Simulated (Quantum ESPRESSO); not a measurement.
# PbSe (Clausthalite): modes at Γ and the response to a field, part 2 of 4

Aim: the zone-centre modes of PbSe (Clausthalite).

Quantum ESPRESSO 7.5; DFT PBE, scalar-relativistic, plane waves, PseudoDojo norm-conserving pseudopotentials.

So far. Step 2 (A first look): A gap of 0.30 eV on this mesh is too small to trust, so smearing is kept; the start stands at 2.3 GPa. Step 4 (Ground state): The cell stands at 0.005 GPa, close enough for phonons.

## Step 6: Zone-centre response

At q = 0 one unit cell holds all displacements; symmetry groups them into irreducible representations that are solved one by one. The response to a field gives ε∞ and the Born charges, which polar modes need.

File ph.in:

```
phonons
&INPUTPH
  prefix = 'x'
  outdir = './tmp'
  fildyn = 'g.dyn'
  tr2_ph = 1.0d-18
  epsil  = .true.
/
0.000000000000 0.000000000000 0.000000000000
```

Launch:

```console
> OMP_NUM_THREADS=1 mpirun -n 8 ph.x -nk 8 -in ph.in > ph.out
```

The program printed:

```text
[banners, grids, parts of the stress and lines that vanish by symmetry left out]
[banner, memory and clock lines left out]
Program PHONON v.7.5

     ./tmp/x.save/

     IMPORTANT: XC functional enforced from input :
     Exchange-correlation= PBE
                           (   1   4   3   4   0   0   0)
     Any further DFT definition will be discarded
     Please, verify this is what you really want

     G-vector sticks info

     Reading collected, re-writing distributed wavefunctions in ./tmp/

     Number and degeneracy of irreps per q-point
       N         xq(1)         xq(2)         xq(3)   N irreps
       1   0.000000000   0.000000000   0.000000000       2
        3   3

     Calculation of q =    0.0000000   0.0000000   0.0000000

     phonons

     bravais-lattice index     =            0
     lattice parameter (alat)  =       8.3078  a.u.
     unit-cell volume          =     405.4622 (a.u.)^3
     number of atoms/cell      =            2
     number of atomic types    =            2
     kinetic-energy cut-off    =      95.0000  Ry
     charge density cut-off    =     380.0000  Ry
     convergence threshold     =      1.0E-18
     beta                      =       0.7000
     number of iterations used =            4
     Exchange-correlation= PBE
                           (   1   4   3   4   0   0   0)

     celldm(1)=    8.30785  celldm(2)=    0.00000  celldm(3)=    0.00000
     celldm(4)=    0.00000  celldm(5)=    0.00000  celldm(6)=    0.00000

     crystal axes: (cart. coord. in units of alat)
               a(1) = ( -0.7071  0.0000  0.7071 )
               a(2) = (  0.0000  0.7071  0.7071 )
               a(3) = ( -0.7071  0.7071  0.0000 )

     reciprocal axes: (cart. coord. in units 2 pi/alat)
               b(1) = ( -0.7071 -0.7071  0.7071 )
               b(2) = (  0.7071  0.7071  0.7071 )
               b(3) = ( -0.7071  0.7071 -0.7071 )

     Atoms inside the unit cell:

     Cartesian axes

     site n.  atom      mass           positions (alat units)
        1  Pb    207.2000   tau(    1) = (    0.00000    0.00000    0.00000  )
        2  Se     78.9710   tau(    2) = (   -0.70711    0.70711    0.70711  )

     Computing dynamical matrix for
                    q = (   0.0000000   0.0000000   0.0000000 )

     49 Sym.Ops. (with q -> -q+G )

     G cutoff =  664.3559  (  50701 G-vectors)     FFT grid: ( 54, 54, 54)
     number of k points=    72
                       cart. coord. in units 2pi/alat
        k(    1) = (   0.0000000   0.0000000   0.0000000), wk =   0.0011574
        k(    2) = (  -0.0589256   0.0589256  -0.0589256), wk =   0.0092593
        k(    3) = (  -0.1178511   0.1178511  -0.1178511), wk =   0.0092593
        [... further k-points left out ...]

     PseudoPot. # 1 for Pb read from file:
     ./pseudo/Pb.upf
     Pseudo is Norm-conserving + core correction, Zval = 14.0
     Using radial grid of 1678 points,  6 beta functions with:
                l(1) =   0
                l(2) =   0
                l(3) =   1
                l(4) =   1
                l(5) =   2
                l(6) =   2

     PseudoPot. # 2 for Se read from file:
     ./pseudo/Se.upf
     Pseudo is Norm-conserving + core correction, Zval = 16.0
     Using radial grid of 1214 points,  6 beta functions with:
                l(1) =   0
                l(2) =   0
                l(3) =   1
                l(4) =   1
                l(5) =   2
                l(6) =   2

     Mode symmetry, O_h (m-3m)  point group:

     Electric field:
     Dielectric constant
     Born effective charges as d Force / d E

     Atomic displacements:
     There are    2 irreducible representations

     Representation     1      3 modes -  To be done

     Representation     2      3 modes -  To be done

     Alpha used in Ewald sum =   2.8000

     Electric Fields Calculation

      iter #   1   av.it.:   8.1
      thresh= 1.000E-02 alpha_mix =  0.700 |ddv_scf|^2 =  1.932E-07

      iter #   2   av.it.:  15.1
      thresh= 4.395E-05 alpha_mix =  0.700 |ddv_scf|^2 =  7.384E-08

      iter #   3   av.it.:  14.7
      thresh= 2.717E-05 alpha_mix =  0.700 |ddv_scf|^2 =  2.893E-09

      iter #   4   av.it.:  15.1
      thresh= 5.379E-06 alpha_mix =  0.700 |ddv_scf|^2 =  2.604E-10

      iter #   5   av.it.:  14.8
      thresh= 1.614E-06 alpha_mix =  0.700 |ddv_scf|^2 =  2.109E-11

      iter #   6   av.it.:  14.9
      thresh= 4.592E-07 alpha_mix =  0.700 |ddv_scf|^2 =  3.487E-14

      iter #   7   av.it.:  14.9
      thresh= 1.867E-08 alpha_mix =  0.700 |ddv_scf|^2 =  1.539E-15

      iter #   8   av.it.:  14.9
      thresh= 3.924E-09 alpha_mix =  0.700 |ddv_scf|^2 =  3.249E-17

      iter #   9   av.it.:  14.7
      thresh= 5.700E-10 alpha_mix =  0.700 |ddv_scf|^2 =  2.802E-19

     End of electric fields calculation

          Dielectric constant in cartesian axis

          (      20.393615561       0.000000000       0.000000000 )
          (       0.000000000      20.393615561      -0.000000000 )
          (       0.000000000      -0.000000000      20.393615561 )

          Effective charges (d Force / dE) in cartesian axis without acoustic sum rule applied (asr)

           atom    1  Pb    Mean Z*:        4.73126
      Ex  (        4.73126       -0.00000        0.00000 )
      Ey  (       -0.00000        4.73126        0.00000 )
      Ez  (        0.00000       -0.00000        4.73126 )
           atom    2  Se    Mean Z*:       -4.72725
      Ex  (       -4.72725       -0.00000       -0.00000 )
      Ey  (       -0.00000       -4.72725        0.00000 )
      Ez  (       -0.00000        0.00000       -4.72725 )

          Effective charges Sum: Mean:        0.00401
              0.00401       -0.00000       -0.00000
             -0.00000        0.00401        0.00000
              0.00000        0.00000        0.00401

          Effective charges (d Force / dE) in cartesian axis with asr applied:
           atom    1  Pb    Mean Z*:        4.72926
      E*x (        4.72926        0.00000        0.00000 )
      E*y (        0.00000        4.72926       -0.00000 )
      E*z (        0.00000       -0.00000        4.72926 )
           atom    2  Se    Mean Z*:       -4.72926
      E*x (       -4.72926       -0.00000       -0.00000 )
      E*y (       -0.00000       -4.72926        0.00000 )
      E*z (       -0.00000        0.00000       -4.72926 )

     Representation #   1 modes #   1   2   3

     Self-consistent Calculation

      iter #   1   av.it.:   9.5
      thresh= 1.000E-02 alpha_mix =  0.700 |ddv_scf|^2 =  2.600E-06

      iter #   2   av.it.:  15.5
      thresh= 1.612E-04 alpha_mix =  0.700 |ddv_scf|^2 =  9.650E-07

      iter #   3   av.it.:  15.2
      thresh= 9.824E-05 alpha_mix =  0.700 |ddv_scf|^2 =  8.380E-09

      iter #   4   av.it.:  15.1
      thresh= 9.154E-06 alpha_mix =  0.700 |ddv_scf|^2 =  3.711E-10

      iter #   5   av.it.:  14.9
      thresh= 1.926E-06 alpha_mix =  0.700 |ddv_scf|^2 =  2.067E-12

[...]
End of self-consistent calculation

     Convergence has been achieved

     Representation #   2 modes #   4   5   6

     Self-consistent Calculation

[...]
iter #   3   av.it.:  14.8
      thresh= 8.020E-05 alpha_mix =  0.700 |ddv_scf|^2 =  6.795E-10

      iter #   4   av.it.:  15.4
      thresh= 2.607E-06 alpha_mix =  0.700 |ddv_scf|^2 =  5.795E-11

      iter #   5   av.it.:  15.6
      thresh= 7.612E-07 alpha_mix =  0.700 |ddv_scf|^2 =  3.097E-12

      iter #   6   av.it.:  14.5
      thresh= 1.760E-07 alpha_mix =  0.700 |ddv_scf|^2 =  1.879E-14

      iter #   7   av.it.:  14.8
      thresh= 1.371E-08 alpha_mix =  0.700 |ddv_scf|^2 =  9.477E-16

      iter #   8   av.it.:  14.6
      thresh= 3.078E-09 alpha_mix =  0.700 |ddv_scf|^2 =  2.440E-17

      iter #   9   av.it.:  14.8
      thresh= 4.940E-10 alpha_mix =  0.700 |ddv_scf|^2 =  4.252E-19

     End of self-consistent calculation

     Convergence has been achieved

     Number of q in the star =    1
     List of q in the star:
          1   0.000000000   0.000000000   0.000000000

          Dielectric constant in cartesian axis

          (      20.393615561       0.000000000       0.000000000 )
          (       0.000000000      20.393615561      -0.000000000 )
          (       0.000000000      -0.000000000      20.393615561 )

          Effective charges (d Force / dE) in cartesian axis without acoustic sum rule applied (asr)

           atom    1  Pb    Mean Z*:        4.73126
      Ex  (        4.73126       -0.00000        0.00000 )
      Ey  (       -0.00000        4.73126        0.00000 )
      Ez  (        0.00000       -0.00000        4.73126 )
           atom    2  Se    Mean Z*:       -4.72725
      Ex  (       -4.72725       -0.00000       -0.00000 )
      Ey  (       -0.00000       -4.72725        0.00000 )
      Ez  (       -0.00000        0.00000       -4.72725 )

          Effective charges Sum: Mean:        0.00401
              0.00401       -0.00000       -0.00000
             -0.00000        0.00401        0.00000
              0.00000        0.00000        0.00401

          Effective charges (d Force / dE) in cartesian axis with asr applied:
           atom    1  Pb    Mean Z*:        4.72926
      E*x (        4.72926        0.00000        0.00000 )
      E*y (        0.00000        4.72926       -0.00000 )
      E*z (        0.00000       -0.00000        4.72926 )
           atom    2  Se    Mean Z*:       -4.72926
      E*x (       -4.72926       -0.00000       -0.00000 )
      E*y (       -0.00000       -4.72926        0.00000 )
      E*z (       -0.00000        0.00000       -4.72926 )

     Diagonalizing the dynamical matrix

     q = (    0.000000000   0.000000000   0.000000000 )

 **************************************************************************
     freq (    1) =      -0.073256 [THz] =      -2.443554 [cm-1]
     freq (    2) =      -0.073256 [THz] =      -2.443554 [cm-1]
     freq (    3) =      -0.073256 [THz] =      -2.443554 [cm-1]
     freq (    4) =       1.027243 [THz] =      34.265131 [cm-1]
     freq (    5) =       1.027243 [THz] =      34.265131 [cm-1]
     freq (    6) =       1.027243 [THz] =      34.265131 [cm-1]
 **************************************************************************

     Mode symmetry, O_h (m-3m)  point group:

     freq (   1-   3) =         -2.4  [cm-1]   --> T_1u G_15  G_4- I
     freq (   4-   6) =         34.3  [cm-1]   --> T_1u G_15  G_4- I
```

Elapsed: 14 min, on 8 MPI ranks of Arm Neoverse V1, shared host.

This step gave:

```yaml
miss_of_the_charge_sum_rule: 0.004010 e
largest_acoustic_frequency_at_the_zone_centre_before_the_sum_rule: -2.44 cm⁻¹
highest_optical_zone_centre_mode_no_lo_to_term: 34.27 cm⁻¹
lowest_optical_zone_centre_mode: 34.27 cm⁻¹
mean_high_frequency_dielectric_constant: 20.39
largest_born_charge_in_size_third_of_the_trace: 4.731 e
```

Born charge (rows field, columns displacement), before the sum rule (e), principal values of the symmetric part by kind of site:

```tsv
atom	atoms with these values	low	middle	high	mean
Pb1	1	4.73	4.73	4.73	4.73
Se2	1	-4.73	-4.73	-4.73	-4.73
```

In full for Pb1:

```
4.73 0.00 0.00
0.00 4.73 0.00
0.00 0.00 4.73
```

High-frequency dielectric tensor:

```
20.39  0.00  0.00
 0.00 20.39  0.00
 0.00  0.00 20.39
```

The acoustic modes at Γ come out as far as 2.4 cm⁻¹ from zero, where they should vanish, a small numerical error; the Born charges miss their sum rule by 0.0040 e, which is good.

## Step 7: Zone-centre analysis

A rigid shift of the crystal must cost nothing, but grids and finite bases break this; the acoustic sum rule is imposed before the matrix is diagonalised again. With Born charges the intensities follow, and the static dielectric tensor.

File dynmat.in:

```
&INPUT
  fildyn = 'g.dyn'
  asr    = 'simple'
  fileig = 'dynmat.eig'
  lperm  = .true.
/
```

Launch:

```console
> dynmat.x -in dynmat.in > dynmat.out
```

The program printed:

```text
[banner, memory and clock lines left out]
Program DYNMAT v.7.5

     Reading Dynamical Matrix from file g.dyn
     ...Force constants read
     ...epsilon and Z* read
     A direction for q was not specified:TO-LO splitting will be absent

     Polarizability (A^3 units)
     multiply by 0.133967 for Clausius-Mossotti correction
        92.726260    0.000000    0.000000
         0.000000   92.726260   -0.000000
         0.000000   -0.000000   92.726260

     IR activities are in (D/A)^2/amu units

# mode   [cm-1]    [THz]      IR
    1     -0.00   -0.0000    0.0000
    2     -0.00   -0.0000    0.0000
    3     -0.00   -0.0000    0.0000
    4     34.45    1.0328    9.0245
    5     34.45    1.0328    9.0245
    6     34.45    1.0328    9.0245

Electronic dielectric permittivity tensor (relative, adimensional)
        20.393616    0.000000    0.000000
         0.000000   20.393616   -0.000000
         0.000000   -0.000000   20.393616

 ... with zone-center polar mode contributions
       290.331667   -0.000000    0.000000
        -0.000000  290.331667   -0.000000
         0.000000   -0.000000  290.331667
```

It took 0.47 s on 1 thread.

Numbers from this step:

```yaml
highest_optical_zone_centre_mode_no_lo_to_term: 34.45 cm⁻¹
lowest_optical_zone_centre_mode: 34.45 cm⁻¹
mean_static_dielectric_constant: 290.3
```

Unit eigenvectors of the mass-weighted matrix after the sum rule; no LO-TO term. The modes at Γ (shares of kinetic energy by element, %):

```tsv
mode	frequency (cm⁻¹)	symmetry	Pb %	Se %
1	0.0	acoustic	72	28
2	0.0	acoustic	72	28
3	0.0	acoustic	72	28
4	34.4	T1u	28	72
5	34.4	T1u	28	72
6	34.4	T1u	28	72
```

Displacements in mode 6 (34.4 cm⁻¹), the largest set to 1:
```
Pb1  0.00  0.00 -0.38
Se2  0.00  0.00  1.00
```

Degenerate modes summed, no LO-TO term. Infrared lines, with heights relative to the strongest:

```tsv
position (cm⁻¹)	lines merged	label	IR intensity, relative
34	3	T1u	100
```

Static dielectric tensor (ions relaxed, fixed cell):

```
290.3   0.0   0.0
  0.0 290.3   0.0
  0.0   0.0 290.3
```

The rule moves no optical mode by more than 0.2 cm⁻¹.

[end of part 2 of 4]

[Host names and launcher messages were left out of these logs when they were recorded.]

[Logs are printed without paths, hosts, clocks, repeated set-up lines and the standing remarks that a program may print on its own settings, such as how far it seeks lower states.]

[Hosts, paths, dates, database ids (printed as entryN), source tags and the programs' standing remarks are cut or masked in the printed files.]
